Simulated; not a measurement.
# Charge state 0 of V_N in AlN (P6_3mc)

One charge state (0) of a vacancy in AlN (P6_3mc), run in a cell of 72 host atoms with 1 N taken out.

Calculated with an electronic-structure code; plane-wave PAW DFT, r2SCAN; relaxation and single points of a defect supercell.

### 1. Set-up

The cell holds 71 atoms: 36 Al and 35 N. Its edges and angles: a = 9.320 Å, b = 9.320 Å, c = 9.956 Å, α = 90.0°, β = 90.0°, γ = 120.0°. It derives from AlN (space group P6_3mc). Nearest the centre at fractional (0.556, 0.444, 0.440): Al26 at 1.89 Å, Al57 at 1.89 Å, Al34 at 1.89 Å, Al33 at 1.90 Å, N32 at 3.07 Å, N63 at 3.07 Å, N39 at 3.07 Å, N28 at 3.07 Å.

Coordinates:

```xyz
71
Lattice="9.3196 0.0000 0.0000 -4.6598 8.0710 0.0000 0.0000 0.0000 9.9565" Properties=species:S:1:pos:R:3 pbc="T T T"
Al    1.5533    0.8968    2.4852
Al    0.0000    1.7936    4.9743
N     1.5533    0.8968    4.3848
N     0.0000    1.7936    1.8957
Al    1.5533    0.8968    7.4634
Al    0.0000    1.7936    9.9525
N     1.5533    0.8968    9.3631
N     0.0000    1.7936    6.8739
Al    0.0000    3.5871    2.4852
Al   -1.5533    4.4839    4.9743
N     0.0000    3.5871    4.3848
N    -1.5533    4.4839    1.8957
Al    0.0000    3.5871    7.4634
Al   -1.5533    4.4839    9.9525
N     0.0000    3.5871    9.3631
N    -1.5533    4.4839    6.8739
Al   -1.5533    6.2774    2.4852
Al   -3.1065    7.1742    4.9743
N    -1.5533    6.2774    4.3848
N    -3.1065    7.1742    1.8957
Al   -1.5533    6.2774    7.4634
Al   -3.1065    7.1742    9.9525
N    -1.5533    6.2774    9.3631
N    -3.1065    7.1742    6.8739
Al    4.6598    0.8968    2.4852
Al    3.1065    1.7936    4.9743
N     4.6598    0.8968    4.3848
N     3.1065    1.7936    1.8957
Al    4.6598    0.8968    7.4634
Al    3.1065    1.7936    9.9525
N     4.6598    0.8968    9.3631
N     3.1065    1.7936    6.8739
Al    3.1065    3.5871    2.4852
Al    1.5533    4.4839    4.9743
N     1.5533    4.4839    1.8957
Al    3.1065    3.5871    7.4634
Al    1.5533    4.4839    9.9525
N     3.1065    3.5871    9.3631
N     1.5533    4.4839    6.8739
Al    1.5533    6.2774    2.4852
Al    0.0000    7.1742    4.9743
N     1.5533    6.2774    4.3848
N     0.0000    7.1742    1.8957
Al    1.5533    6.2774    7.4634
Al    0.0000    7.1742    9.9525
N     1.5533    6.2774    9.3631
N     0.0000    7.1742    6.8739
Al    7.7663    0.8968    2.4852
Al    6.2130    1.7936    4.9743
N     7.7663    0.8968    4.3848
N     6.2130    1.7936    1.8957
Al    7.7663    0.8968    7.4634
Al    6.2130    1.7936    9.9525
N     7.7663    0.8968    9.3631
N     6.2130    1.7936    6.8739
Al    6.2130    3.5871    2.4852
Al    4.6598    4.4839    4.9743
N     6.2130    3.5871    4.3848
N     4.6598    4.4839    1.8957
Al    6.2130    3.5871    7.4634
Al    4.6598    4.4839    9.9525
N     6.2130    3.5871    9.3631
N     4.6598    4.4839    6.8739
Al    4.6598    6.2774    2.4852
Al    3.1065    7.1742    4.9743
N     4.6598    6.2774    4.3848
N     3.1065    7.1742    1.8957
Al    4.6598    6.2774    7.4634
Al    3.1065    7.1742    9.9525
N     4.6598    6.2774    9.3631
N     3.1065    7.1742    6.8739
```

Screening for the image-charge correction: ε∞ = (4.49, 4.49, 4.72), ε0 = (8.15, 8.15, 9.65), computed on the host (DFPT, PBEsol, on the r2SCAN cell), and a cell off the functional's own equilibrium shifts the ionic part.

The cell's shortest repeat is 9.3 Å.

The run is spin-polarised, with the moment locked to 1 μB.

### 2. Geometry, r2SCAN

Each atom starts 0.05 Å or so off its site in a random direction: a symmetric start keeps its symmetry, and would miss off-centre moves and Jahn–Teller distortions. Forces are taken at one point at (¼, ¼, ¼). The electron count is odd, so at least one spin is unpaired; this run locks the moment at 1 μB.

File q0_M1.relax/input.yaml:

```yaml
crystal:
  lattice:
    - [9.31956554, 9.0e-08, 0.0]
    - [-4.65978284, 8.07098046, 0.0]
    - [0.0, 0.0, 9.95647772]
  atoms:
    - { symbol: Al, position: [0.22222222, 0.11111111, 0.24960167] }
    - { symbol: Al, position: [0.11111111, 0.22222222, 0.49960167] }
    - { symbol: "N", position: [0.22222222, 0.11111111, 0.44039833] }
    - { symbol: "N", position: [0.11111111, 0.22222222, 0.19039833] }
    - { symbol: Al, position: [0.22222222, 0.11111111, 0.74960167] }
    - { symbol: Al, position: [0.11111111, 0.22222222, 0.99960167] }
    - { symbol: "N", position: [0.22222222, 0.11111111, 0.94039833] }
    - { symbol: "N", position: [0.11111111, 0.22222222, 0.69039833] }
    - { symbol: Al, position: [0.22222222, 0.44444444, 0.24960167] }
    - { symbol: Al, position: [0.11111111, 0.55555556, 0.49960167] }
    - { symbol: "N", position: [0.22222222, 0.44444444, 0.44039833] }
    - { symbol: "N", position: [0.11111111, 0.55555556, 0.19039833] }
    - { symbol: Al, position: [0.22222222, 0.44444444, 0.74960167] }
    - { symbol: Al, position: [0.11111111, 0.55555556, 0.99960167] }
    - { symbol: "N", position: [0.22222222, 0.44444444, 0.94039833] }
    - { symbol: "N", position: [0.11111111, 0.55555556, 0.69039833] }
    - { symbol: Al, position: [0.22222222, 0.77777778, 0.24960167] }
    - { symbol: Al, position: [0.11111111, 0.88888889, 0.49960167] }
    - { symbol: "N", position: [0.22222222, 0.77777778, 0.44039833] }
    - { symbol: "N", position: [0.11111111, 0.88888889, 0.19039833] }
    - { symbol: Al, position: [0.22222222, 0.77777778, 0.74960167] }
    - { symbol: Al, position: [0.11111111, 0.88888889, 0.99960167] }
    - { symbol: "N", position: [0.22222222, 0.77777778, 0.94039833] }
    - { symbol: "N", position: [0.11111111, 0.88888889, 0.69039833] }
    - { symbol: Al, position: [0.55555556, 0.11111111, 0.24960167] }
    - { symbol: Al, position: [0.44444444, 0.22222222, 0.49960167] }
    - { symbol: "N", position: [0.55555556, 0.11111111, 0.44039833] }
    - { symbol: "N", position: [0.44444444, 0.22222222, 0.19039833] }
    - { symbol: Al, position: [0.55555556, 0.11111111, 0.74960167] }
    - { symbol: Al, position: [0.44444444, 0.22222222, 0.99960167] }
    - { symbol: "N", position: [0.55555556, 0.11111111, 0.94039833] }
    - { symbol: "N", position: [0.44444444, 0.22222222, 0.69039833] }
    - { symbol: Al, position: [0.55555556, 0.44444444, 0.24960167] }
    - { symbol: Al, position: [0.44444444, 0.55555556, 0.49960167] }
    - { symbol: "N", position: [0.44444444, 0.55555556, 0.19039833] }
    - { symbol: Al, position: [0.55555556, 0.44444444, 0.74960167] }
    - { symbol: Al, position: [0.44444444, 0.55555556, 0.99960167] }
    - { symbol: "N", position: [0.55555556, 0.44444444, 0.94039833] }
    - { symbol: "N", position: [0.44444444, 0.55555556, 0.69039833] }
    - { symbol: Al, position: [0.55555556, 0.77777778, 0.24960167] }
    - { symbol: Al, position: [0.44444444, 0.88888889, 0.49960167] }
    - { symbol: "N", position: [0.55555556, 0.77777778, 0.44039833] }
    - { symbol: "N", position: [0.44444444, 0.88888889, 0.19039833] }
    - { symbol: Al, position: [0.55555556, 0.77777778, 0.74960167] }
    - { symbol: Al, position: [0.44444444, 0.88888889, 0.99960167] }
    - { symbol: "N", position: [0.55555556, 0.77777778, 0.94039833] }
    - { symbol: "N", position: [0.44444444, 0.88888889, 0.69039833] }
    - { symbol: Al, position: [0.88888889, 0.11111111, 0.24960167] }
    - { symbol: Al, position: [0.77777778, 0.22222222, 0.49960167] }
    - { symbol: "N", position: [0.88888889, 0.11111111, 0.44039833] }
    - { symbol: "N", position: [0.77777778, 0.22222222, 0.19039833] }
    - { symbol: Al, position: [0.88888889, 0.11111111, 0.74960167] }
    - { symbol: Al, position: [0.77777778, 0.22222222, 0.99960167] }
    - { symbol: "N", position: [0.88888889, 0.11111111, 0.94039833] }
    - { symbol: "N", position: [0.77777778, 0.22222222, 0.69039833] }
    - { symbol: Al, position: [0.88888889, 0.44444444, 0.24960167] }
    - { symbol: Al, position: [0.77777778, 0.55555556, 0.49960167] }
    - { symbol: "N", position: [0.88888889, 0.44444444, 0.44039833] }
    - { symbol: "N", position: [0.77777778, 0.55555556, 0.19039833] }
    - { symbol: Al, position: [0.88888889, 0.44444444, 0.74960167] }
    - { symbol: Al, position: [0.77777778, 0.55555556, 0.99960167] }
    - { symbol: "N", position: [0.88888889, 0.44444444, 0.94039833] }
    - { symbol: "N", position: [0.77777778, 0.55555556, 0.69039833] }
    - { symbol: Al, position: [0.88888889, 0.77777778, 0.24960167] }
    - { symbol: Al, position: [0.77777778, 0.88888889, 0.49960167] }
    - { symbol: "N", position: [0.88888889, 0.77777778, 0.44039833] }
    - { symbol: "N", position: [0.77777778, 0.88888889, 0.19039833] }
    - { symbol: Al, position: [0.88888889, 0.77777778, 0.74960167] }
    - { symbol: Al, position: [0.77777778, 0.88888889, 0.99960167] }
    - { symbol: "N", position: [0.88888889, 0.77777778, 0.94039833] }
    - { symbol: "N", position: [0.77777778, 0.88888889, 0.69039833] }
  host:
    repeats: [3, 3, 2]
    atoms:
      - { symbol: Al, position: [0.66666667, 0.33333333, 0.49920333] }
      - { symbol: Al, position: [0.33333333, 0.66666667, 0.99920333] }
      - { symbol: "N", position: [0.66666667, 0.33333333, 0.88079667] }
      - { symbol: "N", position: [0.33333333, 0.66666667, 0.38079667] }
basis:
  ecutwfc: 500
  xc_grid: 2
hamiltonian:
  xc: r2scan
  pseudopotentials: { kind: paw, paw: { folder: soft_1 } }
kpoints:
  mp_grid: { grid: [1, 1, 1], shift: [0.25, 0.25, 0.25] }
magnetization:
  spin_polarized: true
  initial_magnetization: 1
  spin_locking: { lock_magnetization: hard }
scf:
  occupations: { method: fixed }
  max_iter: 60
output:
  forces: true
  charged_corrections:
    epsilon: [4.49, 4.49, 4.72]
    static_epsilon: [8.15, 8.15, 9.65]
    defect_position: [0.555556, 0.444444, 0.440398]
relax:
  f_tol: 0.02
  max_steps: 80
  random_displacement: { amplitude: 0.05, seed: 6717 }
checkpoint:
  write: "../q0_M1.relax.run"
  compress: false
  write_wavefunctions: true
  write_every: 100000
```

Run with:

```bash
> dft run input.yaml --threads 4 --pin off --max-ram 7536MiB --backend cpu --events-out ev --progress --plain --runs-dir out
```

Numbers of over 12 decimals in the logs are rounded to 6 here.

The log of the run:

```text
[... repeated set-up lines and file paths are left out, and long positions are rounded to six places ...]
Warning: This run holds its total moment fixed (magnetization.spin_locking.lock_magnetization: hard) and mixes its density by anderson or broyden (scf.mixing.algorithm, typed or taken by auto). [...]
Engine: dft, x86_64-unknown-linux-gnu
Pseudopotentials: kind: paw
Pseudopotential: Al, paw, valence charge 3, recommended cutoff 500 eV (meta_gga), soft_1/Al.paw
Pseudopotential: N, paw, valence charge 5, recommended cutoff 500 eV (meta_gga), soft_1/N.paw
Functional definition: r2SCAN
  parameter k0 = 0.174
  parameter k1 = 0.065
  parameter a1 = 4.9479
  exchange = r2scan_x(k0 = k0, k1 = k1, a1 = a1)
  correlation = r2scan_c
Crystal: 71 atoms, lattice volume = 748.907 Å³
Basis set: ecut = 500 eV, 18913 PW (Γ), exchange–correlation on 144×144×150 points (8 copies of the dense FFT grid, shifted against one another)
Bands: 213, of which v1, the nominal top of the filled ones, is band 142 counted from 1 (141 counted from 0)
Symmetry: 1 space group operations
k-points: 1
Non-local potential: Al, projectors of the file, l = 0: 2, l = 1: 2, l = 2: 1
Non-local potential: N, projectors of the file, l = 0: 2, l = 1: 2, l = 2: 1
PAW form: soft (Blöchl's): semilocal exchange-correlation on the pseudo side does not see the compensation charge
PAW frozen core: Al, regenerated for the run's functional (the file was generated under x = pbe(κ = 0.804, μ = 0.219515), c = pbe(β = 0.066725))
PAW frozen core: N, regenerated for the run's functional (the file was generated under x = pbe(κ = 0.804, μ = 0.219515), c = pbe(β = 0.066725))
PAW one-centre angular grid: Al, 302 points (default); XC on 160 Gauss nodes
PAW one-centre angular grid: N, 302 points (default); XC on 160 Gauss nodes
Initial density: superposition of atomic densities (chi_scale 0.1, normalization cell, long waves kept (reshape's long-wave potential 0.19 eV rms))
Starting moments: Σ|m| = 1 μB on 71 of 71 sites
Initial wavefunctions: pseudopotential atomic-orbital guess
Functional: x = r2scan, c = r2scan; τ floored in thin density (d = 2e-4 eV/Å³)
SCF iter   1: F=—  HF=-33068.285398 eV  |F-HF|=—  |Δ(HF+E_count)|=         —  Δρ=6.66e-2 (↑6.60e-2 ↓6.66e-2)  dr2=1.63e2  dr2_τ=4.74e0  dr2_m=4.91e-2  M=1.000 μB ∫|m|=1.005 μB  β_m=1.20  ethr=3.10e-3  ⟨swp⟩=5.0  Hψ=1460  notcnv=0  defer=138
preconditioner: auto → Resta (q_TF=auto, 2.320 Å⁻¹)  ε∞=3.3  [insulator: Δε(μ)=0.117 eV  Ē_g=15.097 eV  n_scr=144 (ndim 8)  ℏωp=22.8 eV  f_vac=0.000  ε∞_Penn≈3.3]
spin=Collinear: Resta preconditioning applied to the charge; magnetization (m = ρ↑ − ρ↓) channel mixes plain (no charge-response kernel on spin).
SCF iter   2: F=—  HF=-33036.253698 eV  |F-HF|=—  |Δ(HF+E_count)|=    3.20e1  Δρ=3.41e-2 (↑3.41e-2 ↓3.40e-2)  dr2=4.31e1  dr2_τ=3.72e-1  dr2_m=3.26e-3  M=1.000 μB ∫|m|=1.141 μB  β_m=1.20  ethr=3.10e-3  ⟨swp⟩=3.0  Hψ=741  notcnv=0  defer=139  κ⁻¹=1.0e0(r=1)
SCF iter   3: F=—  HF=-33032.231900 eV  |F-HF|=—  |Δ(HF+E_count)|=    4.02e0  Δρ=1.74e-2 (↑1.74e-2 ↓1.74e-2)  dr2=5.71e0  dr2_τ=5.80e-2  dr2_m=4.79e-4  M=1.000 μB ∫|m|=1.246 μB  β_m=1.20  ethr=3.10e-3  ⟨swp⟩=2.5  Hψ=662  notcnv=0  defer=136  κ⁻¹=5.9e-2(r=2)
SCF iter   4: F=—  HF=-33032.836524 eV  |F-HF|=—  |Δ(HF+E_count)|=   6.05e-1  Δρ=1.15e-2 (↑1.15e-2 ↓1.15e-2)  dr2=2.03e0  dr2_τ=2.87e-2  dr2_m=1.36e-4  M=1.000 μB ∫|m|=1.233 μB  β_m=1.20  ethr=2.02e-3  ⟨swp⟩=2.0  Hψ=446  notcnv=0  defer=139  κ⁻¹=6.2e-3(r=3)
SCF iter   5: F=—  HF=-33033.021691 eV  |F-HF|=—  |Δ(HF+E_count)|=   1.85e-1  Δρ=1.28e-3 (↑1.28e-3 ↓1.23e-3)  dr2=2.88e-2  dr2_τ=7.63e-4  dr2_m=1.47e-4  M=1.000 μB ∫|m|=1.188 μB  β_m=1.20  ethr=7.19e-4  ⟨swp⟩=2.0  Hψ=304  notcnv=0  defer=139  κ⁻¹=4.5e-5(r=4)
SCF iter   6: F=—  HF=-33033.025362 eV  |F-HF|=—  |Δ(HF+E_count)|=   3.67e-3  Δρ=7.47e-4 (↑7.47e-4 ↓7.37e-4)  dr2=1.11e-2  dr2_τ=1.55e-4  dr2_m=8.71e-5  M=1.000 μB ∫|m|=1.185 μB  β_m=1.20  ethr=1.02e-5  ⟨swp⟩=3.0  Hψ=587  notcnv=0  defer=139  κ⁻¹=2.6e-5(r=5)
SCF iter   7: F=—  HF=-33033.026252 eV  |F-HF|=—  |Δ(HF+E_count)|=   8.90e-4  Δρ=2.89e-4 (↑2.89e-4 ↓2.68e-4)  dr2=2.47e-3  dr2_τ=1.32e-5  dr2_m=1.46e-5  M=1.000 μB ∫|m|=1.181 μB  β_m=1.20  ethr=3.94e-6  ⟨swp⟩=3.0  Hψ=518  notcnv=0  defer=139  κ⁻¹=7.8e-6(r=6)
SCF iter   8: F=—  HF=-33033.025895 eV  |F-HF|=—  |Δ(HF+E_count)|=   3.57e-4  Δρ=1.52e-4 (↑1.52e-4 ↓1.48e-4)  dr2=9.89e-4  dr2_τ=1.98e-6  dr2_m=3.68e-6  M=1.000 μB ∫|m|=1.178 μB  β_m=1.20  ethr=8.71e-7  ⟨swp⟩=2.0  Hψ=581  notcnv=0  defer=139  κ⁻¹=3.0e-6(r=7)
SCF iter   9: F=—  HF=-33033.025868 eV  |F-HF|=—  |Δ(HF+E_count)|=   2.69e-5  Δρ=7.03e-5 (↑5.29e-5 ↓7.03e-5)  dr2=9.68e-5  dr2_τ=1.46e-6  dr2_m=6.12e-6  M=1.000 μB ∫|m|=1.178 μB  β_m=1.20  ethr=3.50e-7  ⟨swp⟩=2.0  Hψ=514  notcnv=0  defer=139  κ⁻¹=8.2e-7(r=8)
SCF iter  10: F=—  HF=-33033.025990 eV  |F-HF|=—  |Δ(HF+E_count)|=   1.22e-4  Δρ=5.70e-5 (↑5.70e-5 ↓2.84e-5)  dr2=5.31e-5  dr2_τ=3.03e-7  dr2_m=6.25e-6  M=1.000 μB ∫|m|=1.179 μB  β_m=1.20  ethr=3.42e-8  ⟨swp⟩=3.0  Hψ=578  notcnv=0  defer=139  κ⁻¹=5.5e-7(r=8)
[...]
relax step   3: F+E_penalty+E_count = -33034.82710909 eV  Δ(F+E_penalty+E_count) = -3.172e-1 eV  max|allowed force component| = 1.474e0 eV/Å  Δτ_max = 0.1655 Å  (8 SCF iters, dr2 threshold 5.30e-5 eV, accepted)
relax step   4: F+E_penalty+E_count = -33035.07691723 eV  Δ(F+E_penalty+E_count) = -2.498e-1 eV  max|allowed force component| = 1.895e-1 eV/Å  Δτ_max = 0.0994 Å  (7 SCF iters, dr2 threshold 1.00e-4 eV, accepted)
relax step   5: F+E_penalty+E_count = -33035.08887613 eV  Δ(F+E_penalty+E_count) = -1.196e-2 eV  max|allowed force component| = 6.716e-2 eV/Å  Δτ_max = 0.0231 Å  (7 SCF iters, dr2 threshold 2.24e-6 eV, accepted)
relax step   6: F+E_penalty+E_count = -33035.01036594 eV  Δ(F+E_penalty+E_count) = +7.851e-2 eV  max|allowed force component| = 3.603e-1 eV/Å  Δτ_max = 0.1118 Å  (12 SCF iters, rejected (line search))
[...]
relax step   7: F+E_penalty+E_count = -33035.09150810 eV  Δ(F+E_penalty+E_count) = -2.632e-3 eV  max|allowed force component| = 1.294e-2 eV/Å  Δτ_max = 0.0168 Å  (12 SCF iters, accepted)
NSCF: frozen V_eff on 1 k-points
the band table was solved once a step of the walk had ended and its energy, with any forces and stress, was formed, with the checks that follow a solve (2355 applications of the Hamiltonian). They found nothing against the state; [...]
iter 1 solved again at ethr=1.00e-12 eV; its pass at ethr=3.10e-3 eV (dr2=2.69e-9 eV) is discarded
SCF iter   1: F=—  HF=-33035.091508 eV  |F-HF|=—  |Δ(HF+E_count)|=         —  Δρ=3.57e-7 (↑3.48e-7 ↓3.57e-7)  dr2=2.67e-9  dr2_τ=1.75e-11  dr2_m=1.10e-10  M=1.000 μB ∫|m|=1.195 μB  β_m=1.20  ethr=1.00e-12  ⟨swp⟩=2.5  Hψ=1505  notcnv=0
SCF iter   2: F=-33035.091508 eV  HF=-33035.091508 eV  |F-HF|=9.82e-10  |Δ(HF+E_count)|=  7.71e-10  Δρ=2.52e-7 (↑2.47e-7 ↓2.52e-7)  dr2=1.45e-9  dr2_τ=8.68e-12  dr2_m=1.46e-11  M=1.000 μB ∫|m|=1.195 μB  ethr=1.00e-12  ⟨swp⟩=2.5  Hψ=718  notcnv=0
SCF 8 converged in 2 iterations: F = -33035.091508 eV  dr2 = 1.45e-9
NSCF: frozen V_eff on 1 k-points
the band table was solved once a step of the walk had ended and its energy, with any forces and stress, was formed, with the checks that follow a solve (1530 applications of the Hamiltonian). They found nothing against the state; [...]
SCF converged after 2 iterations
Stability not checked: this state was not tested for a lower state beside it, because the mixer in use, unlike msr1, does not test its closes by its own steps (another_mixer; see scf.mixing.algorithm and scf.lower_state_search)
Magnetization: 1.0000 μB (142.0000 up, 141.0000 down)
Absolute magnetization: 1.2029 μB (∫|ρ↑−ρ↓|, with the PAW one-centre terms)
Spin contamination: 0.0169 ħ² per cell (⟨S²⟩ above its minimum at these occupations)
Per-site moments (μB) at R_I (Å): [(-0.000421327, 0.777323), (-7.385152552498264e-5, 0.777724), (0.017019, 0.773128), [... 68 left out ...]
Free energy (F): -33035.091508 eV
Harris-Foulkes:  -33035.091508 eV  (|F-HF|=9.82e-10)
Internal energy: -33035.091508 eV  (E = F + TS)
E sigma→0 (E₀):  -33035.091508 eV
Fermi energy:    10.031805 (↑ 10.031805, ↓ 7.298577) eV
--- Per-component energies (eV) ---
  E_band       = 389.326911
  E_kinetic    = 5540.956671
  E_local      = -7597.034062  (includes V_loc(G=0)·N_el)
  E_nonlocal   = 1535.464862
  E_hartree    = 2854.070444
  E_xc         = -3404.388890
  E_vxc        = -4156.170691  (∫ρ·V_xc dr)
  E_paw        = -21648.274973  (= ΣΔE_a)
  E_vpaw       = -863.398420  (= ΣTr[D̂ρ^β])
  E_aug_tail   = 0.000444  (compensation charges beyond the density's cutoff)
  E_vtau       = 221.367245  (kinetic-family band-sum trace: ∫τ·v_τ [+ j·A + Jᵃ·Aᵃ] dr)
  E_ewald      = -10312.687345
  E_core_change = -3.198660  (= ΣΔE_core)
  E_smearing   = -0.000000  (= −TS)
  E_closure    = 0.000000  (closes the sum)
  Σ components = -33035.091508   (vs F -33035.091508, Δ=0.00e0)
--- Forces (eV/Å), atoms counted from 1 ---
  atom   1  Al     0.00146309     0.00262324     0.00134125
  atom   2  Al     0.00442913    -0.00693980    -0.00024954
  [... 23 atoms left out ...]
  atom  26  Al    -0.00953830    -0.00284666    -0.00548893
  [... 1 atom left out ...]
  atom  28  N      0.00064977    -0.00234715    -0.00505571
  [... 3 atoms left out ...]
  atom  32  N      0.00082778     0.00133201    -0.00025733
  atom  33  Al    -0.00450015    -0.00838347     0.00250763
  atom  34  Al     0.01301386     0.00365463    -0.00150077
  atom  35  N      0.00036540    -0.00016278     0.00221038
  [... 3 atoms left out ...]
  atom  39  N     -0.00410716     0.00108139    -0.00342786
  [... 17 atoms left out ...]
  atom  57  Al    -0.00267910     0.01077438     0.00819528
  [... 1 atom left out ...]
  atom  59  N      0.00158927    -0.00128006     0.00437815
  [... 3 atoms left out ...]
  atom  63  N      0.00313853     0.00055305     0.00042957
  [... 8 atoms left out ...]
  max |Σ_I F_I| component: 1.04e-2 eV/Å
--- Band table (eV) ---
  k-point 0 ↑: bands = ["-8.8238", "-8.5172", "-8.4868", "-8.3735", [... 205 left out ...] "17.6272", "17.6604", "17.6722", "17.8876"]
  k-point 0 ↓: bands = ["-8.8134", "-8.5111", "-8.4754", "-8.3596", [... 205 left out ...] "17.6436", "17.6837", "17.6949", "17.9598"]
--- Relaxed structure (7 steps of the walk, 6 accepted, 0 SCFs on fresh bases) ---
  F+E_penalty+E_count = -33035.09150810 eV   max|allowed force component| = 1.294e-2 eV/Å
  atoms:
    - { symbol: Al, position: [0.219541, 0.108519, 0.249046] }
    - { symbol: Al, position: [0.111640, 0.223310, 0.499710] }
    [... 23 atoms left out ...]
    - { symbol: Al, position: [0.442448, 0.223543, 0.490653] }
    [... 1 atom left out ...]
    - { symbol: N, position: [0.439907, 0.214011, 0.185125] }
    [... 3 atoms left out ...]
    - { symbol: N, position: [0.445919, 0.226217, 0.684252] }
    - { symbol: Al, position: [0.547066, 0.432672, 0.251040] }
    - { symbol: Al, position: [0.456489, 0.560945, 0.501960] }
    - { symbol: N, position: [0.444616, 0.553173, 0.192567] }
    [... 3 atoms left out ...]
    - { symbol: N, position: [0.443928, 0.556641, 0.692622] }
    [... 17 atoms left out ...]
    - { symbol: Al, position: [0.774259, 0.564575, 0.504391] }
    [... 1 atom left out ...]
    - { symbol: N, position: [0.772118, 0.552276, 0.194081] }
    [... 3 atoms left out ...]
    - { symbol: N, position: [0.780715, 0.557690, 0.694584] }
    [... 8 atoms left out ...]
```

The job ended after 5.5 min (4 threads of Intel Xeon Platinum 8259CL at 2.50GHz (Skylake/Cascade Lake), shared host; peak memory 2.7 GiB; 19 min of CPU time).

(Part 1 of 2 ends here.)

[Logs are printed without paths, hosts, clocks, repeated set-up lines and the standing remarks that a program may print on its own settings, such as how far it seeks lower states.]

[Hosts, paths, dates, database ids (printed as entryN), source tags and the programs' standing remarks are cut or masked in the printed files.]

[A defect's name tells the site on which it was built; relaxed atoms can leave that site.]

[For some hosts the program warned that the k-mesh of the response run may be too coarse for force constants and the static dielectric constant; such warnings are not shown here.]
